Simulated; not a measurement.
**The complex V_N-Sr_Al in AlN (P6_3mc) at charge +2**

Aim: the structure, spin and electronic states of V_N-Sr_Al in AlN (P6_3mc) with charge +2. The model is a cell of 72 host atoms with 1 site emptied and Sr put on another atom's site.

Method: plane-wave PAW DFT, r2SCAN; relaxation and single points of a defect supercell at fixed charge in a uniform background.

## Step 1: The starting structure

The cell holds 71 atoms: 35 Al, 35 N and 1 Sr. Its edges and angles: a = 9.320 Å, b = 9.320 Å, c = 9.956 Å, α = 90.0°, β = 90.0°, γ = 120.0°. It derives from AlN (space group P6_3mc). Nearest the centre at fractional (0.667, 0.500, 0.470): Sr57 at 0.94 Å, Al33 at 2.37 Å, N63 at 2.37 Å, Al26 at 2.39 Å, N66 at 2.39 Å, N58 at 2.39 Å, Al34 at 2.39 Å, N59 at 2.92 Å. The cell carries charge +2.

Coordinates:

```xyz
71
Lattice="9.3196 0.0000 0.0000 -4.6598 8.0710 0.0000 0.0000 0.0000 9.9565" Properties=species:S:1:pos:R:3 pbc="T T T"
Al    1.5533    0.8968    2.4852
Al    0.0000    1.7936    4.9743
N     1.5533    0.8968    4.3848
N     0.0000    1.7936    1.8957
Al    1.5533    0.8968    7.4634
Al    0.0000    1.7936    9.9525
N     1.5533    0.8968    9.3631
N     0.0000    1.7936    6.8739
Al    0.0000    3.5871    2.4852
Al   -1.5533    4.4839    4.9743
N     0.0000    3.5871    4.3848
N    -1.5533    4.4839    1.8957
Al    0.0000    3.5871    7.4634
Al   -1.5533    4.4839    9.9525
N     0.0000    3.5871    9.3631
N    -1.5533    4.4839    6.8739
Al   -1.5533    6.2774    2.4852
Al   -3.1065    7.1742    4.9743
N    -1.5533    6.2774    4.3848
N    -3.1065    7.1742    1.8957
Al   -1.5533    6.2774    7.4634
Al   -3.1065    7.1742    9.9525
N    -1.5533    6.2774    9.3631
N    -3.1065    7.1742    6.8739
Al    4.6598    0.8968    2.4852
Al    3.1065    1.7936    4.9743
N     4.6598    0.8968    4.3848
N     3.1065    1.7936    1.8957
Al    4.6598    0.8968    7.4634
Al    3.1065    1.7936    9.9525
N     4.6598    0.8968    9.3631
N     3.1065    1.7936    6.8739
Al    3.1065    3.5871    2.4852
Al    1.5533    4.4839    4.9743
N     1.5533    4.4839    1.8957
Al    3.1065    3.5871    7.4634
Al    1.5533    4.4839    9.9525
N     3.1065    3.5871    9.3631
N     1.5533    4.4839    6.8739
Al    1.5533    6.2774    2.4852
Al    0.0000    7.1742    4.9743
N     1.5533    6.2774    4.3848
N     0.0000    7.1742    1.8957
Al    1.5533    6.2774    7.4634
Al    0.0000    7.1742    9.9525
N     1.5533    6.2774    9.3631
N     0.0000    7.1742    6.8739
Al    7.7663    0.8968    2.4852
Al    6.2130    1.7936    4.9743
N     7.7663    0.8968    4.3848
N     6.2130    1.7936    1.8957
Al    7.7663    0.8968    7.4634
Al    6.2130    1.7936    9.9525
N     7.7663    0.8968    9.3631
N     6.2130    1.7936    6.8739
Al    6.2130    3.5871    2.4852
Sr    4.6598    4.4839    4.9743
N     6.2130    3.5871    4.3848
N     4.6598    4.4839    1.8957
Al    6.2130    3.5871    7.4634
Al    4.6598    4.4839    9.9525
N     6.2130    3.5871    9.3631
N     4.6598    4.4839    6.8739
Al    4.6598    6.2774    2.4852
Al    3.1065    7.1742    4.9743
N     4.6598    6.2774    4.3848
N     3.1065    7.1742    1.8957
Al    4.6598    6.2774    7.4634
Al    3.1065    7.1742    9.9525
N     4.6598    6.2774    9.3631
N     3.1065    7.1742    6.8739
```

Screening for the image-charge correction: ε∞ = (4.49, 4.49, 4.72), ε0 = (8.15, 8.15, 9.65), computed on the host (DFPT, PBEsol, on the r2SCAN cell), and a cell off the functional's own equilibrium shifts the ionic part.

The cell's shortest repeat is 9.3 Å.

The total moment is held at 2 μB.

## Step 2: Geometry, r2SCAN

Each atom starts 0.05 Å or so off its site in a random direction: a symmetric start keeps its symmetry, and would miss off-centre moves and Jahn–Teller distortions. Forces are taken at one point at (¼, ¼, ¼). The cell holds 2 electrons fewer than the neutral one, with a uniform background that keeps it neutral on the whole. The moment is locked at 2 μB to get this spin state; other moments, where tried, are runs of their own.

qp2_M2.relax/input.yaml reads:

```yaml
crystal:
  lattice:
    - [9.31956554, 9.0e-08, 0.0]
    - [-4.65978284, 8.07098046, 0.0]
    - [0.0, 0.0, 9.95647772]
  atoms:
    - { symbol: Al, position: [0.22222222, 0.11111111, 0.24960167] }
    - { symbol: Al, position: [0.11111111, 0.22222222, 0.49960167] }
    - { symbol: "N", position: [0.22222222, 0.11111111, 0.44039833] }
    - { symbol: "N", position: [0.11111111, 0.22222222, 0.19039833] }
    - { symbol: Al, position: [0.22222222, 0.11111111, 0.74960167] }
    - { symbol: Al, position: [0.11111111, 0.22222222, 0.99960167] }
    - { symbol: "N", position: [0.22222222, 0.11111111, 0.94039833] }
    - { symbol: "N", position: [0.11111111, 0.22222222, 0.69039833] }
    - { symbol: Al, position: [0.22222222, 0.44444444, 0.24960167] }
    - { symbol: Al, position: [0.11111111, 0.55555556, 0.49960167] }
    - { symbol: "N", position: [0.22222222, 0.44444444, 0.44039833] }
    - { symbol: "N", position: [0.11111111, 0.55555556, 0.19039833] }
    - { symbol: Al, position: [0.22222222, 0.44444444, 0.74960167] }
    - { symbol: Al, position: [0.11111111, 0.55555556, 0.99960167] }
    - { symbol: "N", position: [0.22222222, 0.44444444, 0.94039833] }
    - { symbol: "N", position: [0.11111111, 0.55555556, 0.69039833] }
    - { symbol: Al, position: [0.22222222, 0.77777778, 0.24960167] }
    - { symbol: Al, position: [0.11111111, 0.88888889, 0.49960167] }
    - { symbol: "N", position: [0.22222222, 0.77777778, 0.44039833] }
    - { symbol: "N", position: [0.11111111, 0.88888889, 0.19039833] }
    - { symbol: Al, position: [0.22222222, 0.77777778, 0.74960167] }
    - { symbol: Al, position: [0.11111111, 0.88888889, 0.99960167] }
    - { symbol: "N", position: [0.22222222, 0.77777778, 0.94039833] }
    - { symbol: "N", position: [0.11111111, 0.88888889, 0.69039833] }
    - { symbol: Al, position: [0.55555556, 0.11111111, 0.24960167] }
    - { symbol: Al, position: [0.44444444, 0.22222222, 0.49960167] }
    - { symbol: "N", position: [0.55555556, 0.11111111, 0.44039833] }
    - { symbol: "N", position: [0.44444444, 0.22222222, 0.19039833] }
    - { symbol: Al, position: [0.55555556, 0.11111111, 0.74960167] }
    - { symbol: Al, position: [0.44444444, 0.22222222, 0.99960167] }
    - { symbol: "N", position: [0.55555556, 0.11111111, 0.94039833] }
    - { symbol: "N", position: [0.44444444, 0.22222222, 0.69039833] }
    - { symbol: Al, position: [0.55555556, 0.44444444, 0.24960167] }
    - { symbol: Al, position: [0.44444444, 0.55555556, 0.49960167] }
    - { symbol: "N", position: [0.44444444, 0.55555556, 0.19039833] }
    - { symbol: Al, position: [0.55555556, 0.44444444, 0.74960167] }
    - { symbol: Al, position: [0.44444444, 0.55555556, 0.99960167] }
    - { symbol: "N", position: [0.55555556, 0.44444444, 0.94039833] }
    - { symbol: "N", position: [0.44444444, 0.55555556, 0.69039833] }
    - { symbol: Al, position: [0.55555556, 0.77777778, 0.24960167] }
    - { symbol: Al, position: [0.44444444, 0.88888889, 0.49960167] }
    - { symbol: "N", position: [0.55555556, 0.77777778, 0.44039833] }
    - { symbol: "N", position: [0.44444444, 0.88888889, 0.19039833] }
    - { symbol: Al, position: [0.55555556, 0.77777778, 0.74960167] }
    - { symbol: Al, position: [0.44444444, 0.88888889, 0.99960167] }
    - { symbol: "N", position: [0.55555556, 0.77777778, 0.94039833] }
    - { symbol: "N", position: [0.44444444, 0.88888889, 0.69039833] }
    - { symbol: Al, position: [0.88888889, 0.11111111, 0.24960167] }
    - { symbol: Al, position: [0.77777778, 0.22222222, 0.49960167] }
    - { symbol: "N", position: [0.88888889, 0.11111111, 0.44039833] }
    - { symbol: "N", position: [0.77777778, 0.22222222, 0.19039833] }
    - { symbol: Al, position: [0.88888889, 0.11111111, 0.74960167] }
    - { symbol: Al, position: [0.77777778, 0.22222222, 0.99960167] }
    - { symbol: "N", position: [0.88888889, 0.11111111, 0.94039833] }
    - { symbol: "N", position: [0.77777778, 0.22222222, 0.69039833] }
    - { symbol: Al, position: [0.88888889, 0.44444444, 0.24960167] }
    - { symbol: Sr, position: [0.77777778, 0.55555556, 0.49960167] }
    - { symbol: "N", position: [0.88888889, 0.44444444, 0.44039833] }
    - { symbol: "N", position: [0.77777778, 0.55555556, 0.19039833] }
    - { symbol: Al, position: [0.88888889, 0.44444444, 0.74960167] }
    - { symbol: Al, position: [0.77777778, 0.55555556, 0.99960167] }
    - { symbol: "N", position: [0.88888889, 0.44444444, 0.94039833] }
    - { symbol: "N", position: [0.77777778, 0.55555556, 0.69039833] }
    - { symbol: Al, position: [0.88888889, 0.77777778, 0.24960167] }
    - { symbol: Al, position: [0.77777778, 0.88888889, 0.49960167] }
    - { symbol: "N", position: [0.88888889, 0.77777778, 0.44039833] }
    - { symbol: "N", position: [0.77777778, 0.88888889, 0.19039833] }
    - { symbol: Al, position: [0.88888889, 0.77777778, 0.74960167] }
    - { symbol: Al, position: [0.77777778, 0.88888889, 0.99960167] }
    - { symbol: "N", position: [0.88888889, 0.77777778, 0.94039833] }
    - { symbol: "N", position: [0.77777778, 0.88888889, 0.69039833] }
  host:
    repeats: [3, 3, 2]
    atoms:
      - { symbol: Al, position: [0.66666667, 0.33333333, 0.49920333] }
      - { symbol: Al, position: [0.33333333, 0.66666667, 0.99920333] }
      - { symbol: "N", position: [0.66666667, 0.33333333, 0.88079667] }
      - { symbol: "N", position: [0.33333333, 0.66666667, 0.38079667] }
total_charge: 2
basis:
  ecutwfc: 500
  xc_grid: 2
hamiltonian:
  xc: r2scan
  pseudopotentials: { kind: paw, paw: { folder: soft_1 } }
kpoints:
  mp_grid: { grid: [1, 1, 1], shift: [0.25, 0.25, 0.25] }
magnetization:
  spin_polarized: true
  initial_magnetization: 2
  spin_locking: { lock_magnetization: hard }
scf:
  occupations: { method: fixed }
  max_iter: 60
output:
  forces: true
  charged_corrections:
    epsilon: [4.49, 4.49, 4.72]
    static_epsilon: [8.15, 8.15, 9.65]
    defect_position: [0.666667, 0.5, 0.47]
relax:
  f_tol: 0.02
  max_steps: 80
  random_displacement: { amplitude: 0.05, seed: 8857 }
checkpoint:
  write: "../qp2_M2.relax.run"
  compress: false
  write_wavefunctions: true
  write_every: 100000
```

On the command line:

```bash
$ dft run input.yaml --threads 4 --pin off --max-ram 15073MiB --backend cpu --events-out ev --progress --plain --runs-dir out
```

Numbers of over 12 decimals in the logs are rounded to 6 here.

Log:

```text
[... repeated set-up lines and file paths are left out, and long positions are rounded to six places ...]
Warning: This run holds its total moment fixed (magnetization.spin_locking.lock_magnetization: hard) and mixes its density by anderson or broyden (scf.mixing.algorithm, typed or taken by auto). [...]
Engine: dft, aarch64-unknown-linux-gnu
Pseudopotentials: kind: paw
Pseudopotential: Al, paw, valence charge 3, recommended cutoff 500 eV (meta_gga), soft_1/Al.paw
Pseudopotential: N, paw, valence charge 5, recommended cutoff 500 eV (meta_gga), soft_1/N.paw
Pseudopotential: Sr, paw, valence charge 10, recommended cutoff 500 eV (meta_gga), soft_1/Sr.paw
Functional definition: r2SCAN
  parameter k0 = 0.174
  parameter k1 = 0.065
  parameter a1 = 4.9479
  exchange = r2scan_x(k0 = k0, k1 = k1, a1 = a1)
  correlation = r2scan_c
Crystal: 71 atoms, lattice volume = 748.907 Å³
Basis set: ecut = 500 eV, 18913 PW (Γ), exchange–correlation on 144×144×150 points (8 copies of the dense FFT grid, shifted against one another)
Bands: 216, of which v1, the nominal top of the filled ones, is band 144 counted from 1 (143 counted from 0)
Symmetry: 1 space group operations
k-points: 1
Non-local potential: Al, projectors of the file, l = 0: 2, l = 1: 2, l = 2: 1
Non-local potential: N, projectors of the file, l = 0: 2, l = 1: 2, l = 2: 1
Non-local potential: Sr, projectors of the file, l = 0: 3, l = 1: 2, l = 2: 2
PAW form: soft (Blöchl's): semilocal exchange-correlation on the pseudo side does not see the compensation charge
PAW frozen core: Al, regenerated for the run's functional (the file was generated under x = pbe(κ = 0.804, μ = 0.219515), c = pbe(β = 0.066725))
PAW frozen core: N, regenerated for the run's functional (the file was generated under x = pbe(κ = 0.804, μ = 0.219515), c = pbe(β = 0.066725))
PAW frozen core: Sr, regenerated for the run's functional (the file was generated under x = pbe(κ = 0.804, μ = 0.219515), c = pbe(β = 0.066725))
PAW one-centre angular grid: Al, 302 points (default); XC on 160 Gauss nodes
PAW one-centre angular grid: N, 302 points (default); XC on 160 Gauss nodes
PAW one-centre angular grid: Sr, 302 points (default); XC on 160 Gauss nodes
Initial density: superposition of atomic densities (chi_scale 0.1, normalization cell, long waves kept (reshape's long-wave potential 0.37 eV rms))
Starting moments: Σ|m| = 2 μB on 71 of 71 sites
Initial wavefunctions: pseudopotential atomic-orbital guess
Functional: x = r2scan, c = r2scan; τ floored in thin density (d = 2e-4 eV/Å³)
SCF iter   1: F=—  HF=-36103.790450 eV  |F-HF|=—  |Δ(HF+E_count)|=         —  Δρ=7.05e-2 (↑7.05e-2 ↓7.03e-2)  dr2=2.00e2  dr2_τ=5.12e0  dr2_m=1.77e-1  M=2.000 μB ∫|m|=2.006 μB  β_m=1.20  ethr=3.10e-3  ⟨swp⟩=6.0  Hψ=1698  notcnv=0  defer=138
preconditioner: auto → Resta (q_TF=auto, 2.327 Å⁻¹)  ε∞=3.3  [insulator: Δε(μ)=0.105 eV  Ē_g=14.926 eV  n_scr=156 (ndim 8)  ℏωp=22.8 eV  f_vac=0.000  ε∞_Penn≈3.3]
spin=Collinear: Resta preconditioning applied to the charge; magnetization (m = ρ↑ − ρ↓) channel mixes plain (no charge-response kernel on spin).
SCF iter   2: F=—  HF=-36063.100721 eV  |F-HF|=—  |Δ(HF+E_count)|=    4.07e1  Δρ=3.66e-2 (↑3.66e-2 ↓3.61e-2)  dr2=5.90e1  dr2_τ=4.03e-1  dr2_m=7.00e-3  M=2.000 μB ∫|m|=2.232 μB  β_m=1.20  ethr=3.10e-3  ⟨swp⟩=3.5  Hψ=757  notcnv=0  defer=139  κ⁻¹=1.0e0(r=1)
SCF iter   3: F=—  HF=-36055.612328 eV  |F-HF|=—  |Δ(HF+E_count)|=    7.49e0  Δρ=2.22e-2 (↑1.79e-2 ↓2.22e-2)  dr2=7.64e0  dr2_τ=1.29e-1  dr2_m=3.10e-1  M=2.000 μB ∫|m|=2.453 μB  β_m=1.20  ethr=3.10e-3  ⟨swp⟩=3.5  Hψ=755  notcnv=0  defer=140  κ⁻¹=9.9e-2(r=2)
SCF iter   4: F=—  HF=-36056.068882 eV  |F-HF|=—  |Δ(HF+E_count)|=   4.57e-1  Δρ=1.42e-2 (↑1.38e-2 ↓1.42e-2)  dr2=3.68e0  dr2_τ=4.23e-2  dr2_m=7.96e-3  M=2.000 μB ∫|m|=2.294 μB  β_m=1.20  ethr=2.65e-3  ⟨swp⟩=2.0  Hψ=701  notcnv=0  defer=140  κ⁻¹=1.3e-2(r=3)
SCF iter   5: F=—  HF=-36056.233757 eV  |F-HF|=—  |Δ(HF+E_count)|=   1.65e-1  Δρ=6.22e-3 (↑6.09e-3 ↓6.22e-3)  dr2=6.21e-1  dr2_τ=1.22e-2  dr2_m=1.04e-2  M=2.000 μB ∫|m|=2.255 μB  β_m=1.20  ethr=1.28e-3  ⟨swp⟩=2.0  Hψ=591  notcnv=0  defer=140  κ⁻¹=2.7e-3(r=4)
SCF iter   6: F=—  HF=-36056.320345 eV  |F-HF|=—  |Δ(HF+E_count)|=   8.66e-2  Δρ=3.66e-3 (↑2.59e-3 ↓3.66e-3)  dr2=2.03e-1  dr2_τ=2.74e-3  dr2_m=1.02e-2  M=2.000 μB ∫|m|=2.229 μB  β_m=1.20  ethr=2.16e-4  ⟨swp⟩=2.0  Hψ=661  notcnv=0  defer=140  κ⁻¹=9.8e-4(r=5)
SCF iter   7: F=—  HF=-36056.328121 eV  |F-HF|=—  |Δ(HF+E_count)|=   7.78e-3  Δρ=1.52e-3 (↑1.42e-3 ↓1.52e-3)  dr2=5.31e-2  dr2_τ=5.82e-4  dr2_m=3.40e-4  M=2.000 μB ∫|m|=2.216 μB  β_m=1.20  ethr=7.04e-5  ⟨swp⟩=2.5  Hψ=669  notcnv=0  defer=140  κ⁻¹=4.0e-4(r=6)
SCF iter   8: F=—  HF=-36056.335756 eV  |F-HF|=—  |Δ(HF+E_count)|=   7.63e-3  Δρ=1.70e-3 (↑7.47e-4 ↓1.70e-3)  dr2=3.31e-2  dr2_τ=9.42e-4  dr2_m=5.86e-3  M=2.000 μB ∫|m|=2.213 μB  β_m=1.20  ethr=1.85e-5  ⟨swp⟩=2.5  Hψ=595  notcnv=0  defer=140  κ⁻¹=7.6e-5(r=7)
SCF iter   9: F=—  HF=-36056.338311 eV  |F-HF|=—  |Δ(HF+E_count)|=   2.55e-3  Δρ=8.77e-4 (↑4.82e-4 ↓8.77e-4)  dr2=1.06e-2  dr2_τ=2.30e-4  dr2_m=1.24e-3  M=2.000 μB ∫|m|=2.214 μB  β_m=1.20  ethr=1.15e-5  ⟨swp⟩=2.5  Hψ=592  notcnv=0  defer=140  κ⁻¹=2.1e-5(r=8)
[...]
relax step   9: F+E_penalty+E_count = -36064.83587312 eV  Δ(F+E_penalty+E_count) = +1.175e-2 eV  max|allowed force component| = 3.366e-1 eV/Å  Δτ_max = 0.0435 Å  (10 SCF iters, dr2 threshold 1.42e-6 eV, rejected (line search))
[...]
relax step  10: F+E_penalty+E_count = -36064.85181235 eV  Δ(F+E_penalty+E_count) = -4.191e-3 eV  max|allowed force component| = 1.778e-2 eV/Å  Δτ_max = 0.0203 Å  (11 SCF iters, accepted)
NSCF: frozen V_eff on 1 k-points
the band table was solved once a step of the walk had ended and its energy, with any forces and stress, was formed, with the checks that follow a solve (2462 applications of the Hamiltonian). They found nothing against the state; [...]
iter 1 solved again at ethr=1.82e-11 eV; its pass at ethr=3.10e-3 eV (dr2=5.23e-8 eV) is discarded
SCF iter   1: F=—  HF=-36064.851812 eV  |F-HF|=—  |Δ(HF+E_count)|=         —  Δρ=1.85e-6 (↑1.84e-6 ↓1.85e-6)  dr2=5.23e-8  dr2_τ=7.53e-10  dr2_m=2.55e-10  M=2.000 μB ∫|m|=2.187 μB  β_m=1.20  ethr=1.82e-11  ⟨swp⟩=1.0  Hψ=1204  notcnv=0
SCF iter   2: F=-36064.851812 eV  HF=-36064.851812 eV  |F-HF|=1.92e-8  |Δ(HF+E_count)|=   1.58e-8  Δρ=1.37e-6 (↑1.35e-6 ↓1.37e-6)  dr2=2.95e-8  dr2_τ=3.75e-10  dr2_m=6.68e-11  M=2.000 μB ∫|m|=2.187 μB  ethr=1.82e-11  ⟨swp⟩=3.0  Hψ=876  notcnv=0
SCF 11 converged in 2 iterations: F = -36064.851812 eV  dr2 = 2.95e-8
NSCF: frozen V_eff on 1 k-points
the band table was solved once a step of the walk had ended and its energy, with any forces and stress, was formed, with the checks that follow a solve (1576 applications of the Hamiltonian). They found nothing against the state; [...]
SCF converged after 2 iterations
Stability not checked: this state was not tested for a lower state beside it, because the mixer in use, unlike msr1, does not test its closes by its own steps (another_mixer; see scf.mixing.algorithm and scf.lower_state_search)
Magnetization: 2.0000 μB (145.0000 up, 143.0000 down)
Absolute magnetization: 2.1925 μB (∫|ρ↑−ρ↓|, with the PAW one-centre terms)
Spin contamination: 0.0106 ħ² per cell (⟨S²⟩ above its minimum at these occupations)
Per-site moments (μB) at R_I (Å): [(-0.000159765, 0.774268), (-0.000587473, 0.775397), (0.049781, 0.745144), [... 68 left out ...]
Free energy (F): -36064.851812 eV
Harris-Foulkes:  -36064.851812 eV  (|F-HF|=1.92e-8)
Internal energy: -36064.851812 eV  (E = F + TS)
E sigma→0 (E₀):  -36064.851812 eV
Fermi energy:    7.944339 (↑ 8.300731, ↓ 7.207662) eV
--- Per-component energies (eV) ---
  E_band       = 338.579822
  E_kinetic    = 5745.720022
  E_local      = -8074.121909  (includes V_loc(G=0)·N_el)
  E_nonlocal   = 1761.162019
  E_hartree    = 2930.264422
  E_xc         = -3522.101150
  E_vxc        = -4277.885001  (∫ρ·V_xc dr)
  E_paw        = -23886.452568  (= ΣΔE_a)
  E_vpaw       = -904.964531  (= ΣTr[D̂ρ^β])
  E_aug_tail   = 0.000303  (compensation charges beyond the density's cutoff)
  E_vtau       = 228.140020  (kinetic-family band-sum trace: ∫τ·v_τ [+ j·A + Jᵃ·Aᵃ] dr)
  E_ewald      = -11016.038363
  E_core_change = -3.284588  (= ΣΔE_core)
  E_smearing   = -0.000000  (= −TS)
  E_closure    = -0.000000  (closes the sum)
  E_deformation_potential = 34.966226  (in the stress; not in F)
  Σ components = -36064.851812   (vs F -36064.851812, Δ=0.00e0)
--- Forces (eV/Å), atoms counted from 1 ---
  atom   1  Al    -0.00000598    -0.00177354    -0.00025426
  atom   2  Al    -0.00782070    -0.00581922     0.00272902
  [... 23 atoms left out ...]
  atom  26  Al     0.01043004     0.00612464     0.01134578
  [... 6 atoms left out ...]
  atom  33  Al    -0.00656444    -0.00287061     0.00566477
  atom  34  Al     0.00806839     0.00840009     0.01006899
  [... 1 atom left out ...]
  atom  36  Al    -0.01223465    -0.00769619    -0.00466923
  [... 20 atoms left out ...]
  atom  57  Sr    -0.01468343    -0.00751553     0.00420295
  atom  58  N      0.00860194    -0.00582480    -0.00162141
  atom  59  N      0.00364192     0.00075439    -0.01160618
  [... 3 atoms left out ...]
  atom  63  N      0.00687755     0.00412491    -0.00628045
  atom  64  Al    -0.00284985     0.01782950     0.01053754
  [... 1 atom left out ...]
  atom  66  N     -0.00177316     0.01000157    -0.00217491
  [... 5 atoms left out ...]
  max |Σ_I F_I| component: 1.20e-2 eV/Å
--- Charged-cell corrections in eV (Makov–Payne, q = +2.000 e, ε = [8.150, 8.150, 9.650]) ---
  F (periodic)     = -36064.851812  (uncorrected; the corrections below are reported, never added to it)
  E_corr1          = +1.051110  (monopole, q²α_M/2ε̄L, of the cell on which ε is isotropic)
  F Makov-Payne    = -36063.800702  (F + E_corr1; no measured alignment; for a localised charge, not one spread in a band: unchecked)
  no potential alignment in this run, which stands beside a crystal: run the host's input off dft write-host-input, and read the two finished runs by dft place-levels (neither reads a slab, a wire or a sheet, whose cell leaves a vacuum)
--- Band table (eV) ---
  k-point 0 ↑: bands = ["-26.7008", "-9.2259", "-9.0596", "-8.7460", [... 208 left out ...] "17.9263", "17.9468", "18.0418", "18.0646"]
  k-point 0 ↓: bands = ["-26.5969", "-8.9951", "-8.8403", "-8.6970", [... 208 left out ...] "17.9570", "17.9780", "18.0664", "18.0989"]
--- Relaxed structure (10 steps of the walk, 8 accepted, 0 SCFs on fresh bases) ---
  F+E_penalty+E_count = -36064.85181235 eV   max|allowed force component| = 1.778e-2 eV/Å
  atoms:
    - { symbol: Al, position: [0.223052, 0.111874, 0.250139] }
    - { symbol: Al, position: [0.109741, 0.221101, 0.500741] }
    [... 23 atoms left out ...]
    - { symbol: Al, position: [0.426258, 0.199181, 0.510688] }
    [... 6 atoms left out ...]
    - { symbol: Al, position: [0.555626, 0.444067, 0.179098] }
    - { symbol: Al, position: [0.425766, 0.559002, 0.510787] }
    [... 1 atom left out ...]
    - { symbol: Al, position: [0.554513, 0.443545, 0.765081] }
    [... 20 atoms left out ...]
    - { symbol: Sr, position: [0.737021, 0.536715, 0.479562] }
    - { symbol: N, position: [0.903720, 0.425294, 0.429643] }
    - { symbol: N, position: [0.783390, 0.557989, 0.193865] }
    [... 3 atoms left out ...]
    - { symbol: N, position: [0.775109, 0.553802, 0.720524] }
    - { symbol: Al, position: [0.895441, 0.787188, 0.240310] }
    [... 1 atom left out ...]
    - { symbol: N, position: [0.905474, 0.814730, 0.428868] }
    [... 5 atoms left out ...]
```

Run time: 6.6 min. Hardware: 4 threads of Arm Neoverse V2, shared host; peak memory 2.6 GiB; 26 min of CPU time.

(Continued in part 2 of 2.)

[Logs are printed without paths, hosts, clocks, repeated set-up lines and the standing remarks that a program may print on its own settings, such as how far it seeks lower states.]

[Hosts, paths, dates, database ids (printed as entryN), source tags and the programs' standing remarks are cut or masked in the printed files.]

[A defect's name tells the site on which it was built; relaxed atoms can leave that site.]

[For some hosts the program warned that the k-mesh of the response run may be too coarse for force constants and the static dielectric constant; such warnings are not shown here.]
